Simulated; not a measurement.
# How Ge (Germanium, Fd-3m) expands on warming, part 3 of 4

Wanted: α(T), C_P(T) and B(T) of Germanium in the quasi-harmonic approximation.

Experimental results on record:
- volume expansion coefficient 16.2 1e-6/K, heat capacity C_P per formula unit 23.3 J/mol/K and bulk modulus 78 GPa near room temperature (given in “High-Throughput Prediction of Finite-Temperature Properties using the Quasi-Harmonic Approximation”, 2016, arXiv:1603.06924)

DFT LDA, scalar-relativistic, plane waves, PAW (the session's first sound run).

So far, isothermal bulk modulus at 298 K (GPa): step 5 (phonons on strained cells, functional LDA, q-mesh 2×2×2) 68.3. Also principal linear expansion coefficients at 298 K (× 1e-6/K): step 5 4.63.

### 6. The quasi-harmonic study, q-mesh 4×4×4

Thermal expansion follows from how the free energy of the vibrations (and of the electrons in a metal) changes with strain, so the program makes strained cells, their phonons and a fit in one run.

The input, input.yaml:

```yaml
crystal:
  lattice:
    - [0.0, 2.8110240943, 2.8110240943]
    - [2.8110240943, 0.0, 2.8110240943]
    - [2.8110240943, 2.8110240943, 0.0]
  atoms:
    - { symbol: Ge, position: [0.0, 0.0, 0.0] }
    - { symbol: Ge, position: [0.25, 0.25, 0.25] }
kpoints:
  mp_grid: { grid: [16, 16, 16] }
hamiltonian:
  xc: lda
scf:
  occupations: { method: methfessel_paxton, width: 0.2 }
  lower_state_search: "off"
output:
  eigenvalues: true
phonons:
  method: dfpt
  qmesh: [4, 4, 4]
  temperatures: { t_max: 1200.0, t_step: 50 }
  thermal_expansion: {}
```

Started as:

```bash
dft run input.yaml --threads 8 --pin off --max-ram 16384MiB --backend cpu --events-out ev --progress --plain --runs-dir out
```

Numbers of over 12 decimals in the logs are rounded to 6 here.

What it wrote:

```text
[...]
Crystal: 2 atoms, lattice volume = 44.425 Å³
Basis set: ecut = 487.2 eV, 1067 PW (Γ), exchange–correlation on 60×60×60 points (8 copies of the dense FFT grid, shifted against one another)
Bands: 18, of which v1, the nominal top of the filled ones, is band 14 counted from 1 (13 counted from 0)
Symmetry: 48 space group operations
[...]
k-points: 145 of 4096
[...]
SCF iter   1: F=—  HF=-8431.444456 eV  |F-HF|=—  |Δ(HF+E_count)|=         —  Δρ=4.99e-3  dr2=4.39e-3  ethr=1.77e-3  ⟨swp⟩=5.0  Hψ=11334  notcnv=0
[...]
SCF iter  10: F=-8431.442258 eV  HF=-8431.442258 eV  |F-HF|=5.46e-12  |Δ(HF+E_count)|=  5.09e-11  S|Δr|=    0.00e0  Δρ=2.26e-8  dr2=1.03e-13  ethr=1.00e-12  ⟨swp⟩=5.0  Hψ=11287  notcnv=0
SCF 1 converged in 10 iterations: F = -8431.442258 eV  dr2 = 1.03e-13
[...]
relax step   1: F+E_penalty+E_count = -8431.44225830 eV  Δ(F+E_penalty+E_count) = +0.000e0 eV  max|allowed force component| = 9.252e-18 eV/Å  Δτ_max = 0.0000 Å  (10 SCF iters, accepted)
SCF converged after 10 iterations
[...]
Free energy (F): -8431.442258 eV
[...]
Internal energy: -8431.442404 eV  (E = F + TS)
E sigma→0 (E₀):  -8431.442295 eV
Entropy (-TS):   0.000146 eV (0.073 meV/atom)
Fermi energy:    8.539654 eV
[...]
--- Stress (GPa, compression-positive) ---
        0.002528       0.000000      -0.000000
        0.000000       0.002528       0.000000
       -0.000000       0.000000       0.002528
  P = ⅓ Tr σ = 0.0025 GPa (0.025 kbar)
--- Band table (eV; the first three rows and the last of 145) ---
  k-point 0: bands = [... 10 lower, -4.4502, 8.4968, 8.5130, 8.5130, 8.5130, 11.0492, 11.0492, 11.0492]
  k-point 1: bands = [... 10 lower, -4.4016, 7.3502, 8.4119, 8.4119, 9.3203, 11.1830, 11.1830, 11.2546]
  k-point 2: bands = [... 10 lower, -4.2567, 6.1094, 8.1692, 8.1692, 9.5104, 11.5062, 11.5062, 11.9836]
  k-point 144: bands = [... 10 lower, -0.3971, -0.3971, 4.5066, 4.5066, 12.8288, 12.8288, 13.1751, 13.1751]
── thermal expansion: 3 new cells, 3 in all ──
thermal expansion: relaxation of cell 2
thermal expansion: relaxation of cell 3
── thermal expansion: 2 new cells, 5 in all ──
thermal expansion: relaxation of cell 4
thermal expansion: electrons of cell 4
thermal expansion: phonons of cell 4
thermal expansion: relaxation of cell 5
thermal expansion: electrons of cell 1
thermal expansion: electrons of cell 2
thermal expansion: electrons of cell 3
thermal expansion: electrons of cell 5
thermal expansion: phonons of cell 5
── thermal expansion: 5 new cells, 10 in all ──
thermal expansion: relaxation of cell 6
thermal expansion: relaxation of cell 7
thermal expansion: relaxation of cell 8
thermal expansion: relaxation of cell 9
thermal expansion: relaxation of cell 10
thermal expansion: electrons of cell 6
thermal expansion: electrons of cell 7
thermal expansion: electrons of cell 8
thermal expansion: electrons of cell 9
thermal expansion: electrons of cell 10
thermal expansion: phonons of cell 6
thermal expansion: phonons of cell 7
--- Relaxed structure (1 steps of the walk, 1 accepted, 0 SCFs on fresh bases) ---
  F+E_penalty+E_count = -8431.44225830 eV   max|allowed force component| = 9.252e-18 eV/Å
  atoms:
    - { symbol: Ge, position: [0.0, 0.0, 0.0] }
    - { symbol: Ge, position: [0.25, 0.25, 0.25] }
--- Thermal expansion: 10 cells in 3 rounds, 0 GPa ---
  no lower state was looked for at cell 4: scf.lower_state_search: off
  without vibrations: a 3.97550, b 3.97550, c 3.97550 Å, V 44.4285 Å³, B 71.71 GPa
  at 0 K: a 3.98069, b 3.98069, c 3.98069 Å, V 44.6027 Å³, B 70.68 GPa
  zero-point expansion: a +0.131, b +0.131, c +0.131, V +0.392 %
[...]
0.00    3.98069    3.98069    3.98069    44.6027 |    0.00    0.00    0.00    0.00 |   10.89 |     0.000     0.000 |    70.68    70.68
   150.00    3.98164    3.98164    3.98164    44.6346 |    4.43    4.43    4.43   13.29 |   17.10 |    37.554    37.504 |    69.96    70.05
   298.15    3.98501    3.98501    3.98501    44.7480 |    6.51    6.51    6.51   19.52 |       - |    46.337    46.127 |    68.52    68.84
   400.00    3.98777    3.98777    3.98777    44.8410 |    7.04    7.04    7.04   21.12 |   20.41 |    48.090    47.765 |    67.48    67.94
   550.00    3.99214    3.99214    3.99214    44.9887 |    7.54    7.54    7.54   22.62 |   21.36 |    49.304    48.802 |    65.91    66.59
   700.00    3.99678    3.99678    3.99678    45.1456 |    7.92    7.92    7.92   23.77 |   22.11 |    49.982    49.290 |    64.33    65.24
   850.00    4.00164    4.00164    4.00164    45.3105 |    8.27    8.27    8.27   24.82 |   22.78 |    50.480    49.583 |    62.74    63.88
  1000.00    4.00671    4.00671    4.00671    45.4830 |    8.62    8.62    8.62   25.85 |   23.40 |    50.919    49.800 |    61.14    62.51
  1150.00    4.01200    4.01200    4.01200    45.6632 |    8.97    8.97    8.97   26.90 |   24.01 |    51.351    49.989 |    59.52    61.14
  1200.00    4.01381    4.01381    4.01381    45.7251 |    9.08    9.08    9.08   27.25 |   24.21 |    51.498    50.051 |    58.97    60.68
[...]
vibrations' free energy: its fit passes through its cells
[...]
free energies summed between the sampled wave vectors
[...]
no band gap in 4 cells: 2, 5, 7, 10, and one in the others
```

Run time: 25 min. Hardware: 8 threads of Arm Neoverse V1, shared host; peak memory 8.4 GiB.

Numbers from this step:

```yaml
volume_expansion_coefficient_at_298_k: 19.52 1e-6/K
c_p_at_298_k: 23.17 J/mol-atom/K
entropy_at_298_k: 32.04 J/mol-atom/K
isothermal_bulk_modulus_at_298_k: 68.52 GPa
grueneisen_parameter_at_298_k: 0.7813
volume_at_298_k: 22.37 Å³/atom
principal_linear_expansion_coefficients_at_298_k: 6.506, 6.506, 6.506 1e-6/K
```

Strained cells of the study; zero-point energy where phonons were solved; the pressures are stresses at a fixed cutoff and can carry an offset from the finite basis. Expansion cells, by row:

```csv
cell,|a| (Å),|b| (Å),|c| (Å),V (Å³/atom),E - E_lowest (meV/atom),"pressure, compression positive (GPa)",gap (eV),zero-point energy (meV/atom)
1,3.975,3.975,3.975,22.21,0,-0.025,1.24e-14,-
2,4.007,4.007,4.007,22.75,2.762,-1.641,-,-
3,3.944,3.944,3.944,21.69,2.905,1.787,0.1793,-
4,3.976,3.976,3.976,22.22,0,-0.046,3.55e-15,34.91
5,3.996,3.996,3.996,22.55,1.132,-1.077,-,34.33
6,4.009,4.009,4.009,22.78,3.126,-1.739,7.11e-15,33.93
7,4.026,4.026,4.026,23.07,6.909,-2.511,-,33.45
8,3.936,3.936,3.936,21.56,4.485,2.253,0.1977,-
9,3.956,3.956,3.956,21.89,1.085,1.06,0.1191,-
10,4.051,4.051,4.051,23.51,15.21,-3.579,-,-
```

Quasi-harmonic; a, b, c are the run's own cell vectors. Expansion, by row:

```
T (K)  a (Å)  b (Å)  c (Å)  alpha (deg)  beta (deg)  gamma (deg)  cell volume (Å³/cell)  alpha_a (1e-6/K)  alpha_b (1e-6/K)  alpha_c (1e-6/K)  alpha_V (1e-6/K)  C_P (J/mol-atom/K)  C_V (J/mol-atom/K)  S (J/mol-atom/K)  B_T (GPa)  B_S (GPa)  Grueneisen  extrapolation  fit error (1e-6/K)
    0  3.981  3.981  3.981           60          60           60                   44.6                 0                 0                 0                 0                   0                   0                 0      70.68      70.68           -              0                   0
   50  3.981  3.981  3.981           60          60           60                   44.6               0.1               0.1               0.1              0.29               6.656               6.656             3.576      70.63      70.63       0.041              0                   0
  100  3.981  3.981  3.981           60          60           60                  44.61              2.54              2.54              2.54              7.62               14.26               14.26             10.66      70.36      70.39       0.505              0                   0
  150  3.982  3.982  3.982           60          60           60                  44.63              4.43              4.43              4.43             13.29               18.78               18.75              17.4      69.96      70.05       0.666              0                   0
  200  3.983  3.983  3.983           60          60           60                  44.67              5.49              5.49              5.49             16.46               21.12               21.07             23.16       69.5      69.66        0.73              0                   0
  250  3.984  3.984  3.984           60          60           60                  44.71              6.11              6.11              6.11             18.33               22.41               22.34             28.02      69.01      69.25       0.762              0                0.01
298.1  3.985  3.985  3.985           60          60           60                  44.75              6.51              6.51              6.51             19.52               23.17               23.06             32.04      68.52      68.84       0.781              0                0.01
  300  3.985  3.985  3.985           60          60           60                  44.75              6.52              6.52              6.52             19.56               23.19               23.09             32.18       68.5      68.82       0.782              0                0.01
  350  3.986  3.986  3.986           60          60           60                  44.79              6.81              6.81              6.81             20.44                23.7               23.56              35.8      67.99      68.38       0.795              0                0.01
  400  3.988  3.988  3.988           60          60           60                  44.84              7.04              7.04              7.04             21.12               24.05               23.88             38.99      67.48      67.94       0.806              0                0.01
  450  3.989  3.989  3.989           60          60           60                  44.89              7.23              7.23              7.23             21.69                24.3               24.11             41.83      66.96      67.49       0.814              0                0.01
  500  3.991  3.991  3.991           60          60           60                  44.94              7.39              7.39              7.39             22.18                24.5               24.27              44.4      66.44      67.04       0.821              0                0.01
  550  3.992  3.992  3.992           60          60           60                  44.99              7.54              7.54              7.54             22.62               24.65                24.4             46.75      65.91      66.59       0.828              0                0.01
  600  3.994  3.994  3.994           60          60           60                  45.04              7.67              7.67              7.67             23.02               24.78                24.5              48.9      65.39      66.14       0.833              0                0.02
  650  3.995  3.995  3.995           60          60           60                  45.09               7.8               7.8               7.8             23.41               24.89               24.58             50.88      64.86      65.69       0.839              0                0.01
  700  3.997  3.997  3.997           60          60           60                  45.15              7.92              7.92              7.92             23.77               24.99               24.64             52.73      64.33      65.24       0.844              0                0.01
  750  3.998  3.998  3.998           60          60           60                   45.2              8.04              8.04              8.04             24.13               25.08                24.7             54.46       63.8      64.78       0.848              0                0.01
  800      4      4      4           60          60           60                  45.25              8.16              8.16              8.16             24.48               25.16               24.75             56.08      63.27      64.33       0.853              0                0.01
  850  4.002  4.002  4.002           60          60           60                  45.31              8.27              8.27              8.27             24.82               25.24               24.79             57.61      62.74      63.88       0.857              0                0.01
  900  4.003  4.003  4.003           60          60           60                  45.37              8.39              8.39              8.39             25.16               25.32               24.83             59.05      62.21      63.42       0.861              0                0.01
  950  4.005  4.005  4.005           60          60           60                  45.42               8.5               8.5               8.5             25.51               25.39               24.87             60.42      61.67      62.96       0.865              0                0.01
 1000  4.007  4.007  4.007           60          60           60                  45.48              8.62              8.62              8.62             25.85               25.46                24.9             61.73      61.14      62.51       0.869              0                0.01
 1050  4.008  4.008  4.008           60          60           60                  45.54              8.73              8.73              8.73             26.19               25.53               24.93             62.97       60.6      62.05       0.873              0                0.02
 1100   4.01   4.01   4.01           60          60           60                   45.6              8.85              8.85              8.85             26.54                25.6               24.96             64.16      60.06       61.6       0.877              0                0.02
 1150  4.012  4.012  4.012           60          60           60                  45.66              8.97              8.97              8.97              26.9               25.68                  25              65.3      59.52      61.14       0.881              0                0.03
 1200  4.014  4.014  4.014           60          60           60                  45.73              9.08              9.08              9.08             27.25               25.75               25.03              66.4      58.97      60.68       0.884              0                0.04
```

The expansion coefficient by temperature; values in 1e-6/K:

```
temperature (K)  volume  principal 1
              0       0            0
             50    0.29          0.1
            100    7.62         2.54
            200    16.5         5.49
            250    18.3         6.11
            298    19.5         6.51
            300    19.6         6.52
            350    20.4         6.81
            450    21.7         7.23
            500    22.2         7.39
            550    22.6         7.54
            600    23.0         7.67
            650    23.4          7.8
            700    23.8         7.92
            800    24.5         8.16
            850    24.8         8.27
            900    25.2         8.39
            950    25.5          8.5
           1000    25.9         8.62
           1100    26.5         8.85
           1150    26.9         8.97
           1200    27.2         9.08
```

Changing the q-mesh (2×2×2 → 4×4×4) takes the volume expansion at 298 K from 13.9 to 19.5 × 10⁻⁶/K and B_T from 68.3 to 68.5 GPa.

[end of part 3 of 4]

[Logs are printed without paths, hosts, clocks, repeated set-up lines and the standing remarks that a program may print on its own settings, such as how far it seeks lower states.]

[Hosts, paths, dates, database ids (printed as entryN), source tags and the programs' standing remarks are cut or masked in the printed files.]

[A step with changed settings may run another functional than the one named; its input shows which.]

[Pressures of single members of a volume series are the stress at the run's cutoff; with an incomplete basis they can lie off −dE/dV of the same runs, and they are not shown converged.]
